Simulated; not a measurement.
## Mg_i (6-fold void) in MgH2 (Pbcn): charge-transition levels and formation energies

Charge states of Mg_i (6-fold void) in MgH2 (Pbcn), set against the band edges. Model: a cell of 96 host atoms with 1 Mg put in.

Program: an electronic-structure code. Level of theory: place-levels on PBEsol runs: charge-transition levels and formation energies with image-charge correction and potential alignment at the atomic sites. Results are calculated unless marked as measured.

This is a report of a sequence of runs, with most program output left out.

### Step 1. The structure

The cell holds 97 atoms: 33 Mg and 64 H. Cell: a = 8.952 Å, b = 10.787 Å, c = 9.789 Å, α = 90.0°, β = 90.0°, γ = 90.0°. It derives from MgH2 (space group Pbcn). Nearest the centre at fractional (0.255, 0.313, 0.118): Mg97 at 0.00 Å, H10 at 1.93 Å, H11 at 1.93 Å, H19 at 1.93 Å, H8 at 1.96 Å, H5 at 1.97 Å, H6 at 2.10 Å, Mg50 at 2.21 Å.

The host's dielectric constants go in as inputs: (4.23, 4.33, 4.34) for the electrons alone, (11.82, 11.40, 11.83) with the ions, from a response run on this crystal (DFPT, PBEsol) at that run's own cell.

The cell's shortest repeat is 9.0 Å.

### Step 2. The runs of each charge state

Levels follow from differences of total energies between charge states, each relaxed by itself.

Each atom starts 0.05 Å or so off its site in a random direction. Forces are taken at one point at (¼, ¼, ¼). The cell holds 1 electron more than the neutral one, with a uniform background that keeps it neutral on the whole. The electron count is odd, so at least one spin is unpaired; this run locks the moment at 1 μB.

The sampling was tested on the host first: at the k-points planned (1x1x1 shifted 0.25 0.25 0.25) its energy lies 0.000 eV an atom from the dense-mesh value, under the bound of 0.02 eV set for this test; that bounds the host's error, not the defect's.

One of the inputs; charge, spin and start change from state to state.

Contents of qm1_M1.relax/input.yaml:

```yaml
crystal:
  lattice:
    - [4.47603151, 0.0, 0.0]
    - [0.0, 5.39366888, 0.0]
    - [0.0, 0.0, 4.89464524]
  atoms:
    - { symbol: Mg, position: [0.5, 0.83046813, 0.75] }
    - { symbol: Mg, position: [0.0, 0.66953187, 0.25] }
    - { symbol: Mg, position: [0.5, 0.16953187, 0.25] }
    - { symbol: Mg, position: [0.0, 0.33046813, 0.75] }
    - { symbol: H, position: [0.72999586, 0.8939272, 0.42110026] }
    - { symbol: H, position: [0.22999586, 0.6060728, 0.57889974] }
    - { symbol: H, position: [0.77000414, 0.6060728, 0.92110026] }
    - { symbol: H, position: [0.27000414, 0.8939272, 0.07889974] }
    - { symbol: H, position: [0.72999586, 0.1060728, 0.92110026] }
    - { symbol: H, position: [0.22999586, 0.3939272, 0.07889974] }
    - { symbol: H, position: [0.77000414, 0.3939272, 0.42110026] }
    - { symbol: H, position: [0.27000414, 0.1060728, 0.57889974] }
  supercell: [2, 2, 2]
  defects:
    - { interstitial: { symbol: Mg, position: [0.255245, 0.312517, 0.117959] } }
total_charge: -1
basis:
  ecutwfc: 420
  xc_grid: 2
hamiltonian:
  xc: pbesol
kpoints:
  mp_grid: { grid: [1, 1, 1], shift: [0.25, 0.25, 0.25] }
magnetization:
  spin_polarized: true
  initial_magnetization: 1
  spin_locking: { lock_magnetization: hard }
scf:
  occupations: { method: fixed }
  max_iter: 80
output:
  forces: true
  charged_corrections: { epsilon: [4.23, 4.33, 4.34], static_epsilon: [11.82, 11.4, 11.83] }
relax:
  f_tol: 0.02
  max_steps: 80
  random_displacement: { amplitude: 0.05, seed: 1974 }
checkpoint:
  write: "../qm1_M1.relax.run"
  compress: false
  write_wavefunctions: true
  write_every: 100000
```

On the command line:

```bash
dft run input.yaml --threads 4 --pin off --max-ram 7536MiB --backend cpu --events-out ev --progress --plain --runs-dir out
```

Defect states can disperse in a cell of this size, so the energy is taken again at a 2×2×2 shifted mesh, on the relaxed structure.

The run of this state that the levels use, under PBEsol:

Contents of qm1_M1.point/input.yaml:

```yaml
crystal:
  checkpoint: "../qm1_M1.relax.run"
  host: checkpoint
total_charge: -1
basis:
  ecutwfc: 420
  xc_grid: 2
hamiltonian:
  xc: pbesol
kpoints:
  mp_grid: { grid: [2, 2, 2], shift: [0.5, 0.5, 0.5] }
magnetization:
  spin_polarized: true
  initial_magnetization: 1
  spin_locking: { lock_magnetization: hard }
scf:
  occupations: { method: fermi_dirac, width: 0.01 }
  max_iter: 80
output:
  forces: true
  eigenvalues: true
  charged_corrections:
    epsilon: [4.23, 4.33, 4.34]
    static_epsilon: [11.82, 11.4, 11.83]
    defect_position: [0.255245, 0.312517, 0.117959]
  eigenstates: { localisation: true }
  populations: true
  efg: {}
  band_densities: [{ bands: [v1, v1] }, { bands: [c1, c1] }]
  write_density: true
  write_potential: true
  volumetric_format: npy
checkpoint:
  read: "../qm1_M1.relax.run"
  write: "../qm1_M1.point.run"
  compress: false
  write_wavefunctions: false
  write_every: 100000
```

Relaxations under PBEsol at one point at (¼, ¼, ¼); times on 4 threads of Arm Neoverse V1, shared host:

```tsv
charge	moment (μB)	occupations	outcome	steps	largest displacement against the far atoms (Å)	time
−1	1	fixed	converged	17	0.87	6.4 min
0	0	fixed	converged	30	2.67	4.3 min
+1	1	fixed	converged	5	0.46	1.8 min
+2	0	fixed	converged	5	0.44	52 s
```

Single points under PBEsol at a 2×2×2 shifted mesh; times on 4 threads of Arm Neoverse V1, shared host:

```tsv
charge	moment (μB)	occupations	outcome	time
−1	1	fermi-dirac	converged	3.8 min
0	0	fermi-dirac	converged	94 s
+1	1	fermi-dirac	converged	2.9 min
+2	0	fermi-dirac	converged	79 s
```

Distances (Å) from Mg97 to the nearest atoms after relaxation with PBEsol:

```tsv
charge	moment (μB)	1.	2.	3.	4.	5.	6.
−1	1	H 1.89	H 1.90	H 1.91	H 1.92	H 1.92	H 1.93
0	0	H 1.87	H 1.88	H 1.89	H 1.91	H 1.91	H 1.95
+1	1	H 1.89	H 1.89	H 1.90	H 1.90	H 1.92	H 1.93
+2	0	H 1.88	H 1.89	H 1.90	H 1.91	H 1.92	H 1.92
```

### Step 3. Placing the levels, PBEsol

A charged cell interacts with its images and the background, and its potential has another zero than the host's. place-levels removes the first by a point-charge model, screened by the static dielectric constant since the ions have relaxed around the charge, and the second by comparing potentials at atoms far from the defect.

The host is a run of the defect-free crystal in the same cutoffs, grids and k-points, so that basis and sampling errors cancel in part in the differences. Its band edges come from a run of the primitive cell that searches the zone for them. The host is run in a cell of 24 atoms on a matching mesh. Chemical potentials are energies per atom of Mg (hcp), run with the same functional and cutoff.

Contents of levels.point.yaml:

```yaml
host:
  run: host.point.run
  levels_from: { run: edges.point.run }
states: [qm1_M1.point.run, q0.point.run, qp1_M1.point.run, qp2.point.run]
geometry_from:
  qm1_M1.point.run: qm1_M1.relax.run
  q0.point.run: q0.relax.run
  qp1_M1.point.run: qp1_M1.relax.run
  qp2.point.run: qp2.relax.run
  host.point.run: host.relax.run
chemical_potentials:
  Mg:
    energy: -1912.053531
    dataset: "<sha256 of the dataset>"
epsilon: [4.23, 4.33, 4.34]
static_epsilon: [11.82, 11.4, 11.83]
vertical:
  - { from: qm1_M1.point.run, to: qm1_M1.point_neutral.run }
  - { from: qp1_M1.point.run, to: qp1_M1.point_neutral.run }
  - { from: qp2.point.run, to: qp2.point_neutral.run }
```

On the command line:

```bash
dft place-levels levels.point.yaml -- --threads 4 --pin off --max-ram 7536MiB
```

It took 0.57 s on 4 threads of Arm Neoverse V1, shared host.

Levels between the charges placed, in eV above the valence top:

```tsv
	gap (eV)	(+2/+1)	(+1/0)	(0/−1)
PBEsol	3.40	3.15	2.65	3.66
```

Corrections by state:

```tsv
charge	moment (μB)	image terms and alignment (eV)	band filling (eV)	ε used	over the lowest of its charge, as the program ranks them, band filling apart (eV)
+2	0.0	1.057	-	principal values (11.40, 11.82, 11.83)	0.000
+1	1.0	0.388	-	principal values (11.40, 11.82, 11.83)	0.000
0	0.0	0.000	-	-	0.000
−1	1.0	-0.100	-0.302	principal values (11.40, 11.82, 11.83)	0.000
```

The charged structures listed were also run neutral, and place-levels reads from each pair, by the potential or the spins, how wide the charge is by which they differ; that can be the carrier of either run.

```tsv
charge	rms radius (Å)	spread where it is widest against the cell (Å)	wide from (Å)	reading
+2	5.5	3.11	1.55	wide
+1	5.7	3.28	1.55	wide
−1	5.1	3.17	1.70	wide
```

The neutral runs of these pairs need not share the spin of the lowest neutral state, and very wide values only mean spread over the cell.

From the program's caveats on the states, each cut to its opening words:

- charge +2: it parts from the run at its places by a charge that spreads by about 3.1 Å along one vector (1.6 Å or more is wide), by its potential at epsilon [4.23, 4.33, [...]
- charge +2: its displacements don't fall off away from the defect: farther atoms stand 0.049 Å off the host's places
- charge +1 (1 μB): it parts from the run at its places by a charge that spreads by about 3.3 Å along one vector (1.6 Å or more is wide), by its potential at epsilon [4.23, 4.33, [...]
- charge 0: its alignment with the host at atomic sites is doubtful: a part of the defect, H at [0.8650, 0.4470, 0.2106], stands 3.89 Å off the defect's place or the [...]
- charge −1 (1 μB): it parts from the run at its places by a charge that spreads by about 3.2 Å along one vector (1.7 Å or more is wide), by its potential at epsilon [4.23, 4.33, [...]
- charge −1 (1 μB): a band-filling correction moves a carrier to the host's band edge, which changes its energy by -0.302 eV

The host's formation energy from the elements is -0.209 eV per atom; it sets how far the chemical potentials can move.

Limit set by the element alone; other compounds of these elements are not counted. Chemical potentials from the elements' reference states: H 0.00 eV, Mg -0.63 eV. Formation energy by charge state (H-rich; gap 3.40 eV):

```tsv
charge	at valence top (eV)	at conduction bottom (eV)	correction included (eV)
+2	-2.24	4.56	1.06
+1	0.91	4.31	0.39
0	3.56	3.56	0.00
−1	7.23	3.82	-0.40
```

```
Fermi level (eV)  lowest formation energy (eV)
            0.00                         -2.24
            0.31                         -1.62
            0.62                         -1.01
            0.93                         -0.39
            1.24                          0.23
            1.54                          0.85
            1.86                          1.47
            2.16                          2.09
            2.47                          2.71
            2.78                          3.32
            3.09                          3.56
            3.40                          3.56
```

Limit set by the element alone; other compounds of these elements are not counted. Chemical potentials from the elements' reference states: Mg 0.00 eV, H -0.31 eV. Formation energy by charge state (Mg-rich; gap 3.40 eV):

```tsv
charge	at valence top (eV)	at conduction bottom (eV)	correction included (eV)
+2	-2.87	3.93	1.06
+1	0.28	3.68	0.39
0	2.94	2.94	0.00
−1	6.60	3.20	-0.40
```

Fermi level (eV), lowest formation energy (eV) and a bar from the least value:
```
     0.00      -2.87 
     0.31      -2.25 ###
     0.62      -1.63 ######
     0.93      -1.02 ##########
     1.24      -0.40 #############
     1.54       0.22 ################
     1.86       0.84 ###################
     2.16       1.46 ######################
     2.47       2.08 ##########################
     2.78       2.70 #############################
     3.09       2.94 ##############################
     3.40       2.94 ##############################
```

### Step 4. The same at the relaxations' own k-points

The relaxations' own energies give the levels at their sampling, for comparison.

Contents of levels.relax_mesh.yaml:

```yaml
host:
  run: host.relax.run
  levels_from: { run: edges.relax.run }
states: [qm1_M1.relax.run, q0.relax.run, qp1_M1.relax.run, qp2.relax.run]
chemical_potentials:
  Mg:
    energy: -1912.053531
    dataset: "<sha256 of the dataset>"
```

On the command line:

```bash
dft place-levels levels.relax_mesh.yaml -- --threads 4 --pin off --max-ram 7536MiB
```

The job ended after 0.19 s (4 threads).

Levels between neighbouring charges, in eV above the valence top:

```tsv
	gap (eV)	(+2/+1)	(+1/0)	(0/−1)
one point at (¼, ¼, ¼)	3.40	3.11	2.71	3.66
a 2×2×2 shifted mesh	3.40	3.15	2.65	3.66
```

Going from one point at (¼, ¼, ¼) to a 2×2×2 shifted mesh moves the levels that carry no band-filling term by up to 0.06 eV and formation energies against the elements by up to 0.04 eV; band-filling terms, which differ between samplings, are in these energies.

### Step 5. A changed set-up

In this try the input is made faulty on purpose, to show what that does.

A choice is tested by changing it alone.

levels.try0.yaml is levels.point.yaml with these lines changed:

```diff
-static_epsilon: [11.82, 11.4, 11.83]
+static_epsilon: [4.23, 4.33, 4.34]
```

On the command line:

```bash
dft place-levels levels.try0.yaml -- --threads 4 --pin off --max-ram 7536MiB
```

Elapsed: 0.55 s, on 4 threads of Arm Neoverse V1, shared host.

The change: the electronic dielectric constant for relaxed ions.

Levels in eV above the valence top; the changed ones are not the defect's:

```tsv
	gap (eV)	(+2/+1)	(+1/0)	(0/−1)
changed	3.40	2.55	2.45	3.66
as set up	3.40	3.15	2.65	3.66
```

The largest shift is 0.60 eV, band-filling terms included.

### Step 6. What a wrong or other choice does

levels.try1.yaml is levels.point.yaml with these lines changed:

```diff
-epsilon: [4.23, 4.33, 4.34]
-static_epsilon: [11.82, 11.4, 11.83]
+epsilon: 5.72
+static_epsilon: 15.54
```

On the command line:

```bash
dft place-levels levels.try1.yaml -- --threads 4 --pin off --max-ram 7536MiB
```

It took 0.56 s on 4 threads of Arm Neoverse V1, shared host.

The change: single dielectric constants in place of the tensors, a third over their means.

Levels in eV above the valence top; the changed ones are not the defect's:

```tsv
	gap (eV)	(+2/+1)	(+1/0)	(0/−1)
changed	3.40	3.24	2.68	3.66
as set up	3.40	3.15	2.65	3.66
```

The largest shift is 0.08 eV, band-filling terms included.

### Step 7. What came out

| Property | Result |
| --- | --- |
| gap of the host | 3.40 eV (PBEsol) |
| level (plus 2/plus 1) | 3.15 eV above the valence top, not a change between lowest states |
| level (plus 1/0) | 2.65 eV above the valence top, not a change between lowest states |
| level (0/minus 1) | 3.66 eV above the valence top, past the conduction bottom (3.96 eV above the valence top without the band-filling term) |
| level (plus 2/0) | 2.90 eV above the valence top |
| lowest of the charges placed, just above the valence top (0.02 eV) | +2 |
| lowest of the charges placed, just below the conduction bottom (0.02 eV) | 0 |
| lowest formation energy at mid-gap of the charges run, H-rich | 1.16 eV |
| lowest formation energy at mid-gap of the charges run, Mg-rich | 0.53 eV |

Of the charges placed (−1, 0, +1 and +2), the lowest changes at 2.90 eV (+2/0) above the valence top, in a gap of 3.40 eV. (+2/0) lies nearer to a band edge than the share of the finite-size correction in it (0.53 eV), and that correction holds for a localised charge alone. (+2/0) passes over charge +1, which lies 0.25 eV above the two there; a lower structure or spin state of it, if missed, would change that. Charges above +2 were not placed, so these runs say nothing of levels that involve them. States placed: +2 at 0 μB; +1 at 1 μB; 0 at 0 μB; −1 at 1 μB. Other spin states or structures, where not listed, weren't placed. The program finds carriers beyond a band edge of the host and adds a band-filling term at charge −1 (-0.30 eV); steps to such a charge show no bound level, and a defect level inside a band would be read the same way. Going from one point at (¼, ¼, ¼) to a 2×2×2 shifted mesh moves the levels that carry no band-filling term by up to 0.06 eV and formation energies against the elements by up to 0.04 eV; band-filling terms, which differ between samplings, are in these energies. The program doubts the alignment of potentials for at least one state, a sign that the cell is small. Limits: the images are only 9.0 Å apart; PBEsol makes the gap too small and tends to spread out bound carriers.

[Logs are printed without paths, hosts, clocks, repeated set-up lines and the standing remarks that a program may print on its own settings, such as how far it seeks lower states.]

[Hosts, paths, dates, database ids (printed as entryN), source tags and the programs' standing remarks are cut or masked in the printed files.]

[Where a table of states has a column of steps, it counts the stored structures, which are thinned; the runs took as many ionic steps or more.]

[A defect's name tells the site on which it was built; relaxed atoms can leave that site.]

[For some hosts the program warned that the k-mesh of the response run may be too coarse for force constants and the static dielectric constant; such warnings are not shown here.]
